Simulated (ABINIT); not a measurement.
Two runs on SnO2 (Cassiterite).

```cif
data_structure
_symmetry_space_group_name_H-M 'P 1'
_symmetry_Int_Tables_number 1
_cell_length_a 4.7380
_cell_length_b 4.7380
_cell_length_c 3.1865
_cell_angle_alpha 90.000
_cell_angle_beta 90.000
_cell_angle_gamma 90.000
_cell_volume 71.53
loop_
_atom_site_label
_atom_site_type_symbol
_atom_site_fract_x
_atom_site_fract_y
_atom_site_fract_z
_atom_site_occupancy
Sn1 Sn 0.00000 0.00000 0.00000 1
Sn2 Sn 0.50000 0.50000 0.50000 1
O3 O 0.30710 0.30710 0.00000 1
O4 O 0.19290 0.80710 0.50000 1
O5 O 0.69290 0.69290 0.00000 1
O6 O 0.80710 0.19290 0.50000 1
```

The cell and positions come from the Crystallography Open Database and are kept as given unless a step says otherwise.

The first (ABINIT, G0W0 on PBE, norm-conserving files, 4×4×4 mesh, 81 bands, screening to 106.1 eV, Godby-Needs plasmon pole) moved the gap on the mesh from 1.28 eV to 2.79 eV.

Question: What gap does the second give (ABINIT, evGW on PBE, norm-conserving files, 4×4×4 mesh, 81 bands, screening to 106.1 eV, Godby-Needs plasmon pole, carried to self-consistency)?

3.48 eV, that is +0.69 eV from the first. Updating W too weakens the screening and widens the gap further.

The 4×4×4 mesh is coarse for this cell, which bears on the long-range parts of exchange and screening.

In the updated screening the q = 0 part is built from Kohn-Sham bands under a rigid shift, the other q from the quasiparticle levels.

Wall times in the study that this comes from, which may hold more runs than are used here (ABINIT, PBE, SnO2, 6 atoms, cutoff 42 Ha), all on 4 MPI ranks of Arm Neoverse V1, shared host:

| run | k-mesh | bands | screening cutoff | frequencies | runs | wall time |
| --- | --- | --- | --- | --- | --- | --- |
| SCF | 4×4×6 | – | – | – | 1 | 70 s |
| states at fixed density | 4×4×4 | 89 | – | – | 1 | 68 s |
| screening | 4×4×4 | 81 | 3.9 Ha | plasmon pole | 1 | 2.7 min |
| G0W0 self-energy | 4×4×4 | 81 | 3.9 Ha | plasmon pole | 1 | 7.6 s |
| screening, one cycle | 4×4×4 | 81 | 3.9 Ha | plasmon pole | 6 | 39 s to 2.2 min each |
| evGW self-energy, one cycle | 4×4×4 | 81 | 3.9 Ha | plasmon pole | 3 | 8.2 to 8.3 min each |

Each time is that of one step. Some steps read the files of earlier runs, which need not all be listed here.

[Paths, hosts, dates, memory and timing lines, banners, echoed tables and standing remarks are left out of the program output.]

[Logs are printed without paths, hosts, clocks, repeated set-up lines and the standing remarks that a program may print on its own settings, such as how far it seeks lower states.]

[Runs of the session that timed out or met a known fault of the program may be left out.]

[Hosts, paths, dates, database ids (printed as entryN), source tags and the programs' standing remarks are cut or masked in the printed files.]

[G0W0 gaps are taken among the corrected bands and points alone; a level outside them can change the order at an edge.]

[Where the unnamed code stands beside ABINIT at settings called matched, ABINIT's density can come from a denser mesh and the files from another edition; pairs whose starting gaps differed by over 0.03 eV were left out, so agreement reads better than it is.]
